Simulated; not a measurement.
# Se_N (+1) in a 32-atom cell of Al3GaN4 (Pm), part 2 of 2

Wanted: the geometry of Se_N at charge +1 in Al3GaN4 (Pm), and the states that it brings. We take a cell of 32 host atoms with 1 N taken out and 1 Se put in.

Plane-wave PAW DFT, r2SCAN; relaxation and single points of a defect supercell at fixed charge in a uniform background.

So far: Set-up; Relaxing the atoms, r2SCAN.

### 3. Levels and charges at this geometry

Level of this step: plane-wave PAW DFT, r2SCAN; single point of a charged defect supercell on the structure relaxed with r2SCAN; PAW set soft_1.

This run also reports how far each state near the gap is spread.

File qp1.point/input.yaml:

```yaml
crystal:
  checkpoint: "../qp1.relax.run"
  host: checkpoint
total_charge: 1
basis:
  ecutwfc: 500
  xc_grid: 2
hamiltonian:
  xc: r2scan
  pseudopotentials: { kind: paw, paw: { folder: soft_1 } }
kpoints:
  mp_grid: { grid: [2, 2, 2], shift: [0.5, 0.5, 0.5] }
scf:
  occupations: { method: fixed }
  max_iter: 100
output:
  forces: true
  eigenvalues: true
  charged_corrections:
    epsilon: [4.98, 4.78, 4.79]
    static_epsilon: [9.91, 8.59, 8.63]
    defect_position: [0.662926, 0.474628, 0.811702]
  eigenstates: { localisation: true }
  populations: true
  band_densities: [{ bands: [v1, v1] }, { bands: [c1, c1] }]
  write_density: true
  write_potential: true
  volumetric_format: npy
checkpoint:
  read: "../qp1.relax.run"
  write: "../qp1.point.run"
  compress: false
  write_wavefunctions: false
  write_every: 100000
```

Started as:

```console
$ dft run input.yaml --threads 4 --pin off --max-ram 15073MiB --backend cpu --events-out ev --progress --plain --runs-dir out
```

Numbers of over 12 decimals in the logs are rounded to 6 here.

The program printed:

```text
[...]
Warning: the atoms were moved onto the symmetric positions of the space group found under crystal.symmetry.tolerance 1.0e-5 (fractional; [...]
Warning: checkpoint.read: the run can stay near the saved state's solution: 19 site(s) moved relative to the saved geometry (max |Δs| = 4.380e-6 fractional); [...]
crystal.checkpoint: the structure is that of <dir>, a `relax` run, at its step 7: its result, under r2scan at a charge of 1 e; 32 atoms read, 0 with a starting moment; crystal.structure_sha256 for this input is
[...]
Crystal: 32 atoms, lattice volume = 340.692 Å³
Basis set: ecut = 500 eV, 8651 PW (Γ), exchange–correlation on 120×120×120 points (8 copies of the dense FFT grid, shifted against one another)
Bands: 121, of which v1, the nominal top of the filled ones, is band 89 counted from 1 (88 counted from 0)
Symmetry: 2 space group operations
[...]
k-points: 4 of 8 (time reversal used)
[...]
SCF iter   2: F=-32946.945443 eV  HF=-32946.945443 eV  |F-HF|=8.00e-10  |Δ(HF+E_count)|=   9.07e-9  Δρ=1.67e-6  dr2=1.07e-8  dr2_τ=1.93e-10  ethr=1.49e-11  ⟨swp⟩=18.8  Hψ=3744  notcnv=0
SCF 1 converged in 2 iterations: F = -32946.945443 eV  dr2 = 1.07e-8
[...]
SCF converged after 2 iterations
Free energy (F): -32946.945443 eV
[...]
Internal energy: -32946.945443 eV  (E = F + TS)
E sigma→0 (E₀):  -32946.945443 eV
Fermi energy:    8.234784 eV
[...]
--- Forces (eV/Å), atoms counted from 1 ---
  atom   1  Al    -0.00043964    -0.00303400    -0.00069508
  atom   2  Al    -0.00024104    -0.00035581    -0.00200002
  atom   3  Al    -0.00043964     0.00303400    -0.00069508
  [... 7 atoms left out ...]
  atom  11  Al    -0.00340027    -0.00000000     0.00378677
  atom  12  Al     0.00608463     0.00000000    -0.00055532
  [... 3 atoms left out ...]
  atom  16  Ga    -0.00184701    -0.00000000     0.00026503
  [... 6 atoms left out ...]
  atom  23  N      0.00437757    -0.00006530    -0.00116096
  [... 1 atom left out ...]
  atom  25  N     -0.00191299    -0.00130989     0.00146489
  [... 1 atom left out ...]
  atom  27  N     -0.00191299     0.00130989     0.00146489
  [... 1 atom left out ...]
  atom  29  N     -0.00166553     0.00000000    -0.00219271
  [... 1 atom left out ...]
  atom  31  Se    -0.01175897    -0.00000000     0.00364191
  [... 1 atom left out ...]
  max |Σ_I F_I| component: 3.64e-3 eV/Å
[...]
F Makov-Payne    = n/a  (the rows are of the electrons' constant alone; dft place-levels tells what screens the charge)
[...]
--- Band table (eV) ---
[...]
[... further k-points left out ...]
--- Löwdin populations: 32 sites ---
  site symbol       q [e]
     0     Al      1.9530
     1     Al      1.8368
     2     Al      1.9530
  [... 7 atoms left out ...]
    10     Al      1.8290
    11     Al      1.9380
  [... 3 atoms left out ...]
    15     Ga     12.2547
  [... 6 atoms left out ...]
    22      N      6.0531
  [... 1 atom left out ...]
    24      N      5.9492
  [... 1 atom left out ...]
    26      N      5.9492
  [... 1 atom left out ...]
    28      N      5.9970
  [... 1 atom left out ...]
    30     Se     16.1077
  [... 1 atom left out ...]
  spilling = 0.005266 (of n_electrons = 178.000000)
--- Band densities, each state counted as filled ---
  window                                       electrons  max residual (eV)  cut levels
  bands: [v1, v1]                               2.000000             3.4e-9           0
  bands: [c1, c1]                               2.000000             1.9e-4           0
```

Wall time 8 s (4 threads of Intel Xeon Platinum 8488C (Sapphire Rapids), shared host); peak memory 1.5 GiB.

From eigenstates.tsv, first k-point; energies on the run's zero. The participation number counts the atoms that a state is spread over, of 32; bands count from 0.

| spin | band | energy (eV) | occupation | participation | largest share on | share |
| --- | --- | --- | --- | --- | --- | --- |
| both | 83 | 7.401 | 2.00 | 13.6 | N30 | 0.16 |
| both | 84 | 7.439 | 2.00 | 15.0 | N18 | 0.12 |
| both | 85 | 7.479 | 2.00 | 13.5 | N30 | 0.19 |
| both | 86 | 7.655 | 2.00 | 16.6 | Se31 | 0.12 |
| both | 87 | 7.824 | 2.00 | 11.1 | Se31 | 0.20 |
| both | 88 | 7.914 | 2.00 | 10.6 | Se31 | 0.23 |
| both | 89 | 13.739 | 0.00 | 15.0 | Al1 | 0.14 |
| both | 90 | 14.069 | 0.00 | 19.6 | Ga16 | 0.15 |
| both | 91 | 14.250 | 0.00 | 25.8 | Ga16 | 0.08 |
| both | 92 | 14.434 | 0.00 | 28.0 | Ga13 | 0.07 |
| both | 93 | 14.473 | 0.00 | 25.9 | Se31 | 0.07 |

Under r2SCAN at the first k-point of a 2×2×2 shifted mesh, the highest filled state is spread over 11 of 32 atoms, and the lowest empty one, 5.82 eV above it, is spread over 15 of 32 atoms.

Valence electrons by atom (Löwdin), nearest atoms first, with the excess over far atoms of the same element, which can also hold differences between inequivalent host sites (the log counts sites from 0):

| atom | distance from the centre (Å) | electrons | excess |
| --- | --- | --- | --- |
| Se31 | 0.12 | 16.108 | - |
| Al3 | 2.16 | 1.953 | 0.122 |
| Al1 | 2.17 | 1.953 | 0.122 |
| Ga16 | 2.32 | 12.255 | 0.124 |
| Al12 | 2.39 | 1.938 | 0.107 |
| N27 | 3.08 | 5.949 | -0.046 |
| N25 | 3.08 | 5.949 | -0.046 |
| N29 | 3.12 | 5.997 | 0.002 |

Smooth density of the highest filled band in the ab plane at fractional z = 0.812, through the centre, with atoms of Al and Ga and N and Se within 0.45 Å of it.

Ten even steps from '0' (-0.031 Å⁻³) to '9' (0.069 Å⁻³), each cell a mean:
```
3334543333333333333333
3333433333333333333333
3333333333333333333333
3333333333333333333333
3333333333333333333333
3333345433333333333333
3333359654333333333333
3333356794333455443333
3333333553335778764333
3333333333347866975333
3333333333357702875333
3333333333347756864333
3333333333345777643333
3333333333334555433333
3333333333333344333333
3333333333333333333333
3333333333333333346433
3333333333333333357433
3333333333333333336743
3333333333333333335543
3345333333333333333333
```
Columns run along a (8.0 Å), rows up along b (8.0 Å). Atoms in or near the plane, at fractional coordinates: Al at (0.17, 0.42), Al at (0.66, 0.91), Ga at (0.33, 0.08), Ga at (0.86, 0.60), N at (0.33, 0.65), N at (0.83, 0.14), N at (0.17, 0.98), Se at (0.67, 0.49).

Smooth density of the lowest empty band in the ab plane at fractional z = 0.812, through the centre, with atoms of Al and Ga and N and Se within 0.45 Å of it.

Values in units of 1e-2 Å⁻³, 11 rows by 16 columns, each cell a mean:
```
0.4 0.6 2.1 2.1 0.3 0.4 0.7 0.5 0.2 0.1 0.1 0.0 0.2 0.4 0.5 0.6
0.8 0.7 0.5 0.3 0.1 0.3 0.3 0.2 0.1 0.2 0.2 0.1 0.2 0.4 0.5 0.7
2.0 1.9 1.2 0.4 0.2 0.4 0.1 0.2 0.4 0.6 0.6 0.3 0.1 0.2 0.7 1.4
2.2 1.8 0.9 0.3 0.9 1.6 0.8 0.4 0.6 0.8 0.7 0.3 0.1 0.3 0.8 1.4
0.9 0.7 0.3 0.2 0.5 0.6 0.3 0.2 0.4 0.5 0.5 0.3 0.2 0.4 0.5 0.8
0.2 0.2 0.1 0.1 0.1 0.4 0.5 0.5 0.6 0.6 0.3 0.3 0.3 0.4 0.4 0.4
0.1 0.1 0.1 0.1 0.6 1.0 0.8 0.6 0.4 0.2 0.3 0.4 0.2 0.2 0.3 0.2
0.1 0.2 0.3 0.5 1.0 1.1 0.8 0.4 0.2 0.3 0.7 0.7 0.5 0.3 0.1 0.1
0.3 0.4 0.4 0.6 1.0 1.4 1.3 0.8 0.5 0.5 0.6 0.5 0.9 1.4 0.4 0.1
0.3 0.3 0.3 0.4 0.8 1.0 0.7 1.1 0.6 0.4 0.3 0.2 1.6 3.2 1.0 0.2
0.3 0.2 0.8 1.6 0.4 0.8 1.1 1.0 0.4 0.2 0.1 0.1 0.3 0.7 0.4 0.3
```
Columns run along a (8.0 Å), rows up along b (8.0 Å). Atoms in or near the plane, at fractional coordinates: Al at (0.17, 0.42), Al at (0.66, 0.91), Ga at (0.33, 0.08), Ga at (0.86, 0.60), N at (0.33, 0.65), N at (0.83, 0.14), N at (0.17, 0.98), Se at (0.67, 0.49).

Valence density in the ab plane at fractional z = 0.812, through the centre, with atoms of Al and Ga and N and Se within 0.45 Å of it. It is the smooth field of the valence electrons, not physical close to the nuclei.

Ten steps, logarithmic in the rise over the least value, from '0' (0 e/Å³) to '9' (37 e/Å³), each cell a mean:
```
0244431000000000000000
0134321000000000000000
0012210000000000000000
0000000000000000000000
0000001110000000000000
0000013331000000000011
1000124442100000001232
1000134442100111112464
1000123331001233212453
0000012210012477421221
0000000000012699521000
0000000000002476310000
0000000000001232110000
0000000000000111100000
0000000000000000000000
0000000000000000011110
0000000011000000133321
0000001243100000244431
0011111575200001244431
0123322464100000133310
0134432221000000111100
```
Columns run along a (8.0 Å), rows up along b (8.0 Å). Atoms in or near the plane, at fractional coordinates: Al at (0.17, 0.42), Al at (0.66, 0.91), Ga at (0.33, 0.08), Ga at (0.86, 0.60), N at (0.33, 0.65), N at (0.83, 0.14), N at (0.17, 0.98), Se at (0.67, 0.49).

### 4. A series in k-mesh

File qp1.s0/input.yaml:

```yaml
crystal:
  checkpoint: "../qp1.relax.run"
  host: checkpoint
total_charge: 1
basis:
  ecutwfc: 500
  xc_grid: 2
hamiltonian:
  xc: r2scan
  pseudopotentials: { kind: paw, paw: { folder: soft_1 } }
kpoints:
  mp_grid: { grid: [1, 1, 1] }
scf:
  occupations: { method: fermi_dirac, width: 0.01 }
  max_iter: 100
output:
  forces: true
  eigenvalues: true
  charged_corrections:
    epsilon: [4.98, 4.78, 4.79]
    static_epsilon: [9.91, 8.59, 8.63]
    defect_position: [0.662926, 0.474628, 0.811702]
checkpoint:
  read: "../qp1.relax.run"
  write: "../qp1.s0.run"
  compress: false
  write_wavefunctions: false
  write_every: 100000
```

Single points on the same structure, on Intel Xeon Platinum 8488C (Sapphire Rapids), shared host:

| setting | threads | energy less the last (eV) | largest force (eV/Å) | SCF cycles | time | peak memory (GiB) |
| --- | --- | --- | --- | --- | --- | --- |
| 1x1x1 Gamma | 4 | 3.5244 | 0.376 | 8 | 3.2 s | 0.74 |
| 1x1x1 quarter point | 4 | -3.1578 | 0.491 | 8 | 4.2 s | 0.87 |
| 1x1x1 zone corner | 4 | 4.0954 | 0.528 | 8 | 3.5 s | 0.87 |
| 2x2x2 Gamma | 4 | 0.1045 | 0.012 | 4 | 6 s | 1.7 |
| 3x3x3 Gamma | 4 | 0.0000 | 0.032 | 6 | 17 s | 1.7 |

From the caveats of place-levels on the r2SCAN run of this state at a 2×2×2 shifted mesh, each cut to its opening words:

- charge +1: it parts from the run at its places by a charge that spreads by about 1.2 Å along one vector (0.9 Å or more is wide), by its potential at epsilon [4.98, 4.78, [...]
- charge +1: its displacements don't fall off away from the defect: farther atoms stand 0.057 Å off the host's places

### 5. Results

```
charge                                                                 : +1
total moment                                                           : none, the run has no spin polarisation
energy gained in the first finished relaxation of this state as set up : 14.65 eV, from the randomly displaced start
largest displacement from the ideal sites                              : 0.48 Å
neighbours of Se31                                                     : Al 2.24, Al 2.24, Ga 2.27, Al 2.30, N 3.06, N 3.13, N 3.13, N 3.13, N 3.15, N 3.15, N 3.16, N 3.16 Å
move of Se31 off its site                                              : 0.11 Å
highest filled state at the first k-point                              : spread over 11 of 32 atoms
lowest empty state at the first k-point                                : 5.82 eV above it, spread over 15 of 32 atoms
```

In words: At charge +1 the cell relaxes by 14.65 eV from its start (a figure that depends in part on that start) in its first finished relaxation; after the last one (r2SCAN) atoms stand up to 0.48 Å from the ideal sites; at the first k-point the highest filled state is spread over 11 of 32 atoms and the lowest empty one lies 5.82 eV above it. place-levels (r2SCAN) holds charge +1 at 0 μB, and puts (+1/0) at 3.90 eV above the valence top, with a gap of 4.14 eV. The energy fell by 14.654 eV from the randomly displaced start; against the sites as typed, Al12 ends farthest off, by 0.48 Å, once the mean shift is taken out. Against a neutral run at the same places, place-levels reads the difference in charge as wide (1.21 Å where it is widest against the cell, wide from 0.92 Å); the carrier so read can be that of either run. Keep in mind: the images are only 6.2 Å apart; r2SCAN makes the gap too small and tends to spread out bound carriers.

[Logs are printed without paths, hosts, clocks, repeated set-up lines and the standing remarks that a program may print on its own settings, such as how far it seeks lower states.]

[Hosts, paths, dates, database ids (printed as entryN), source tags and the programs' standing remarks are cut or masked in the printed files.]

[A defect's name tells the site on which it was built; relaxed atoms can leave that site.]

[For some hosts the program warned that the k-mesh of the response run may be too coarse for force constants and the static dielectric constant; such warnings are not shown here.]
